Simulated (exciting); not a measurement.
Consider RbCl, space group Pm-3m.

```xyz
2
Lattice="3.7400 0.0000 0.0000 0.0000 3.7400 0.0000 0.0000 0.0000 3.7400" Properties=species:S:1:pos:R:3 pbc="T T T"
Rb    0.0000    0.0000    0.0000
Cl    1.8700    1.8700    1.8700
```

Absorber: atom 2, with 8 Rb at 3.24 Å (cubic, site symmetry m-3m). Method: exciting, all-electron LAPW+lo, LDA, exchange and screened direct term (singlet BSE), 4×4×4 shifted k points, 25 conduction bands, |G+q| up to 3 bohr⁻¹, full RPA screening with nempty = 48, Lorentzian half width 0.45 eV.

What does the Cl K spectrum look like, and is there a bound core exciton?

Bound core exciton? Undecided on this mesh: the first bright state (over 5 % of the brightest) lies at -0.23 eV from the Kohn–Sham onset and at -0.81 eV from the lowest bare transition of its own mesh; weaker or dark states reach down to -1.05 eV. Maxima (height): 0.2 eV (1.00), 8.2 eV (0.23), 13.3 eV (0.24) and 16.5 eV (0.25).

Energy from the Kohn–Sham onset, core level to the lowest empty state found on the meshes used; Im ε in relative units:

```
E (eV)  Im ε
  -4.0  0.02
  -3.5  0.03
  -3.0  0.03
  -2.5  0.05
  -2.0  0.06
  -1.5  0.10
  -1.0  0.18
  -0.5  0.40
   0.0  0.88
   0.5  0.91
   1.0  0.71
   1.5  0.65
   2.0  0.63
   2.5  0.61
   3.0  0.54
   3.5  0.40
   4.0  0.30
   4.5  0.22
   5.0  0.16
   5.5  0.14
   6.0  0.12
   6.5  0.10
   7.0  0.11
   7.5  0.15
   8.0  0.22
   8.5  0.21
   9.0  0.14
   9.5  0.13
  10.0  0.15
  10.5  0.16
  11.0  0.18
  11.5  0.19
  12.0  0.21
  12.5  0.20
  13.0  0.23
  13.5  0.23
  14.0  0.23
  14.5  0.19
  15.0  0.17
  15.5  0.19
  16.0  0.23
  16.5  0.25
  17.0  0.23
  17.5  0.20
  18.0  0.16
  18.5  0.15
  19.0  0.16
  19.5  0.13
  20.0  0.11
  20.5  0.10
```

Binding energies aren't converged on 64 k points, and fine structure above the first lines is partly noise of the mesh. The kernel cutoff is low for a compact core orbital, so the effect of exchange is a lower bound. The zero comes from the unshifted 4×4×4 ground-state mesh; it is exact only where the band minimum lies on that mesh. The structure is a published determination, not relaxed.

Measured cost of this study's runs, whether or not they are used above (exciting, LDA, LAPW, RbCl, 2 atoms, k-mesh 4×4×4), all on 2 MPI ranks of Arm Neoverse V2, shared host:

| run | empty bands | runs | wall time |
| --- | --- | --- | --- |
| SCF | – | 2 | 10 to 12 s each |
| core-level BSE | 25 | 1 | 14 min |

Each time is that of one step. Some steps read the files of earlier runs, which need not all be listed here.

[Banner, clock and machine lines of the logs are left out without a mark of their own.]

[Logs are printed without paths, hosts, clocks, repeated set-up lines and the standing remarks that a program may print on its own settings, such as how far it seeks lower states.]

[Hosts, paths, dates, database ids (printed as entryN), source tags and the programs' standing remarks are cut or masked in the printed files.]
